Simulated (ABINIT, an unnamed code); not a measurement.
# Cs3Bi2Br9 (P-3m1): G0W0 with ABINIT, start to end, part 3 of 3

How does a plane-wave GW calculation on Cs3Bi2Br9 (P-3m1) run from the first input to the gap?

ABINIT 10.8.3; LDA and many-body steps on it, plane waves. Known limits of the many-body steps: not at the basis limit; no spin-orbit coupling; coarse k mesh.

So far. Step 4 (Empty states on the mesh, 3×3×1 mesh, 437 bands): On this mesh the gap is 2.417 eV. Step 5 (Screening, 3×3×1 mesh, 399 bands, screening to 176.9 eV): Local fields lower ε∞ by 22 %. On a Γ-centred mesh this coarse the value itself is usually too large, while a short band sum pulls it down.

## (6) Self-energy, 3×3×1 mesh, 399 bands, screening to 176.9 eV

The self-energy is evaluated for the states that the input lists, and the levels follow from it, in one-shot runs by the linearised quasiparticle equation.

This step: G0W0 on LDA, plane waves, norm-conserving pseudopotentials.

The input, run.abi:

```
acell 3*1.0 Angstrom
rprim 
  7.972000000018 -0.000000000004 0.000000000000
  -3.986000000005 6.903954518987 0.000000000000
  0.000000000000 0.000000000000 9.867000000000
ntypat 3
znucl 55 83 35
natom 14
typat 1 1 1 2 2 3 3 3 3 3 3 3 3 3
xred 
  0.666666666667 0.333333333333 0.666900000000
  0.333333333333 0.666666666667 0.333100000000
  0.000000000000 0.000000000000 0.000000000000
  0.666666666667 0.333333333333 0.191800000000
  0.333333333333 0.666666666667 0.808200000000
  0.500000000000 0.500000000000 0.000000000000
  0.500000000000 0.000000000000 0.000000000000
  0.000000000000 0.500000000000 0.000000000000
  0.335300000000 0.167650000000 0.339400000000
  0.832350000000 0.167650000000 0.339400000000
  0.832350000000 0.664700000000 0.339400000000
  0.167650000000 0.335300000000 0.660600000000
  0.167650000000 0.832350000000 0.660600000000
  0.664700000000 0.832350000000 0.660600000000
pp_dirpath "pseudos"
pseudos "Cs.upf, Bi.upf, Br.upf"
ecut 34
ngkpt 3 3 1
nshiftk 1
shiftk 0 0 0
kptopt 1
chksymbreak 0
istwfk *1
occopt 1
irdwfk 1
optdriver 4
nband 399
gwcalctyp 0
ecutsigx 34
symsigma 1
nkptgw 1
kptgw 
  0.0000000000 0.0000000000 0.0000000000
bdgw 
  112 116
ecuteps 6.5
irdscr 1
ppmodel 1
gwmem 00
indata_prefix "in"
outdata_prefix "out"
tmpdata_prefix "tmp"
```

Started as:

```console
$ OMP_NUM_THREADS=1 mpirun -n 16 abinit run.abi > log
```

Numbers of over 12 decimals in the logs are rounded to 6 here.

What it wrote:

```text
.Version 10.8.3 of ABINIT. v10.8.2 released Aug 2026.

 Symmetries : space group P-3 m 1 (#164); Bravais hP (primitive hexag.)
[... echo of the input left out ...]
== DATASET  1 ==================================================================
-   mpi_nproc: 16, omp_nthreads: 1 (-1 if OMP is not activated)

--- !DatasetInfo
iteration_state: {dtset: 1, }
dimensions: {natom: 14, nkpt: 3, mband: 399, nsppol: 1, nspinor: 1, nspden: 1, mpw: 34765, }
cutoff_energies: {ecut:  34.0, pawecutdg:  -1.0, }
electrons: {nelect:   2.26000000E+02, charge:   0.00000000E+00, occopt:   1.00000000E+00, tsmear:   1.00000000E-02, }

 SIGMA: Calculation of the GW corrections

 Based on a program developped by R.W. Godby, V. Olevano, G. Onida, and L. Reining.
 Incorporated in ABINIT by V. Olevano, G.-M. Rignanese, and M. Torrent.
.Using double precision arithmetic ; gwpc =  8

[... cell and pseudopotentials left out ...]
--------------------------------------------------------------------------------

 ==== K-mesh for the wavefunctions ====
 Number of points in the irreducible wedge :     3
[... list of points left out ...]
 Together with 12 symmetry operations and time-reversal symmetry
 yields     9 points in the full Brillouin Zone.

 ==== Q-mesh for screening function ====
 Number of points in the irreducible wedge :     3
[... list of points left out ...]
 Together with 12 symmetry operations and time-reversal symmetry
 yields     9 points in the full Brillouin Zone.

 vcoul_init : cutoff-mode = AUXILIARY_FUNCTION
 q-points for optical limit:   1
     1)      0.000010    0.000020    0.000030
 setmesh: FFT mesh size selected  =    72x   72x  100
          total number of points  =       518400

 Number of electrons calculated from density =  226.0000; Expected =  226.0000
 average of density, n =  0.061668
 r_s =    1.5702
 omega_plasma =   23.9545 [eV]

 === KS Band Gaps ===
  >>>> For spin  1
   Minimum direct gap =   2.4168 [eV], located at k-point      :   0.0000  0.0000  0.0000
   Fundamental gap    =   2.4168 [eV], Top of valence bands at :   0.0000  0.0000  0.0000
                                       Bottom of conduction at :   0.0000  0.0000  0.0000
 SIGMA fundamental parameters:
 PLASMON POLE MODEL  1
 number of plane-waves for SigmaX                34765
 number of plane-waves for SigmaC and W           2907
 number of plane-waves for wavefunctions         34765
 number of bands                                   399
 number of independent spin polarizations            1
 number of spinorial components                      1
 number of k-points in IBZ                           3
 number of q-points in IBZ                           3
 number of symmetry operations                      12
 number of k-points in BZ                            9
 number of q-points in BZ                            9
 number of frequencies for dSigma/dE                 9
 frequency step for dSigma/dE [eV]                0.25
 number of omega for Sigma on real axis              0
 max omega for Sigma on real axis  [eV]           0.00
 zcut for avoiding poles [eV]                     0.10

 EPSILON^-1 parameters (SCR file):
 dimension of the eps^-1 matrix on file           2907
 dimension of the eps^-1 matrix used              2907
 number of plane-waves for wavefunctions         34765
 number of bands                                   399
 number of q-points in IBZ                           3
 number of frequencies                               2
 number of real frequencies                          1
 number of imag frequencies                          1

 matrix elements of self-energy operator (all in [eV])

 Perturbative Calculation

--- !SelfEnergy_ee
iteration_state: {dtset: 1, }
kpoint     : [   0.000,    0.000,    0.000, ]
spin       : 1
KS_gap     :    2.417
QP_gap     :    4.335
Delta_QP_KS:    1.918
data: !SigmaeeData |
     Band     E0 <VxcDFT>   SigX SigC(E0)      Z dSigC/dE  Sig(E)    E-E0       E
      112   0.422 -14.794 -19.588   3.020   0.794  -0.260 -16.202  -1.408  -0.986
      113   1.017 -15.419 -18.310   1.929   0.804  -0.243 -16.192  -0.773   0.244
      114   3.434 -12.310  -8.702  -2.222   0.826  -0.211 -11.165   1.145   4.579
      115   4.202 -13.642 -10.264  -2.089   0.816  -0.226 -12.590   1.052   5.254
      116   4.202 -13.642 -10.264  -2.089   0.816  -0.226 -12.590   1.052   5.254

== END DATASET(S) ==============================================================
================================================================================

 -outvars: echo values of variables after computation  --------
           etotal      0.0000000000E+00
            nband         399
             nkpt           3
          spgroup         164
 [... the other variables as echoed above ...]

 Calculation completed.
```

Numbers from this step:

- G0W0 gap on the points computed: 4.335 eV
- starting gap on the mesh: 2.417 eV
- k of the valence top: 0, 0, 0
- k of the conduction bottom: 0, 0, 0
- Z at the valence top: 0.804
- Z at the conduction bottom: 0.826
- least direct G0W0 gap on the computed points: 4.335 eV

The gap on the mesh goes from 2.42 eV to 4.33 eV, a correction of +1.92 eV.

Limits: finite bands, cutoff and mesh; no spin-orbit coupling; coarse k mesh. v1 is the top filled band, c1 the lowest empty one. Levels before and after the correction, in eV, zero at the valence-band top of each column:

```tsv
	conduction bottom	valence top
Kohn-Sham	2.42	0.00
G0W0	4.33	0.00
```

```tsv
	level	energy (eV)
Kohn-Sham	Γ v2	-0.595
Kohn-Sham	Γ v1	0.000
Kohn-Sham	Γ c1	2.417
Kohn-Sham	Γ c2-c3	3.185
G0W0	Γ v2	-1.230
G0W0	Γ v1	0.000
G0W0	Γ c1	4.335
G0W0	Γ c2-c3	5.010
```

## (8) Results

| Item | Value |
| --- | --- |
| LDA gap | 2.41 eV, indirect (only 10 meV under the direct gap) |
| G0W0 gap on the mesh | 4.33 eV |
| GW settings | 3×3×1 mesh, 399 bands, screening to 176.9 eV, Godby-Needs plasmon pole |
| known limits | not at the basis limit; no spin-orbit coupling; coarse k mesh |

What this shows: G0W0 moves the gap on the mesh from 2.42 eV to 4.33 eV (+1.92 eV), with Z of 0.80 and 0.83 at the edges. Local fields lower the RPA ε∞ on this mesh from 5.01 to 3.90; a Γ-centred mesh this coarse tends to raise both, most where the direct gap is narrow, while a short band sum lowers them. Only 1 of the mesh's irreducible points was corrected, so a valley elsewhere could overtake. The dearest step here is «screening». Against experiment, by G0W0@LDA: the direct gap of 4.33 eV lies +1.73 eV from the measured 2.6 eV (direct, 2023); the gap of 4.32 eV lies +1.82 eV from the measured 2.5 eV (optical, 300 K, 2020). An exciton line or allowed optical edge lies below the quasiparticle gap by the binding energy; a forbidden edge can push the onset above it. The calculation has static nuclei and no excitons; a measured gap holds zero-point and thermal motion, which mostly lowers it. A miss this large is more than these effects usually give: tightly bound excitons can cover part of it, absorption edges can read low, one-shot GW can overshoot, and the runs shown don't tell these apart. Bands and cutoff are finite, so the gap is not at the basis limit. The miss can reach some tenths of an eV and take either sign; the mesh is an error of its own. In the G0W0 run levels were corrected at 1 k point alone, so a gap called «on the mesh» is the least over those, and an edge elsewhere would be missed. The 3×3×1 mesh is coarse for this cell, which bears on the long-range parts of exchange and screening. Where an edge is built on 6p states of lead, bismuth or thallium, scalar-relativistic gaps usually stand too wide, by a few tenths to over one eV. The many-body steps are scalar-relativistic: spin-orbit coupling is not in them.

[Paths, hosts, dates, memory and timing lines, banners, echoed tables and standing remarks are left out of the program output.]

[Logs are printed without paths, hosts, clocks, repeated set-up lines and the standing remarks that a program may print on its own settings, such as how far it seeks lower states.]

[Runs of the session that timed out or met a known fault of the program may be left out.]

[Hosts, paths, dates, database ids (printed as entryN), source tags and the programs' standing remarks are cut or masked in the printed files.]

[G0W0 gaps are taken among the corrected bands and points alone; a level outside them can change the order at an edge.]

[Where the unnamed code stands beside ABINIT at settings called matched, ABINIT's density can come from a denser mesh and the files from another edition; pairs whose starting gaps differed by over 0.03 eV were left out, so agreement reads better than it is.]
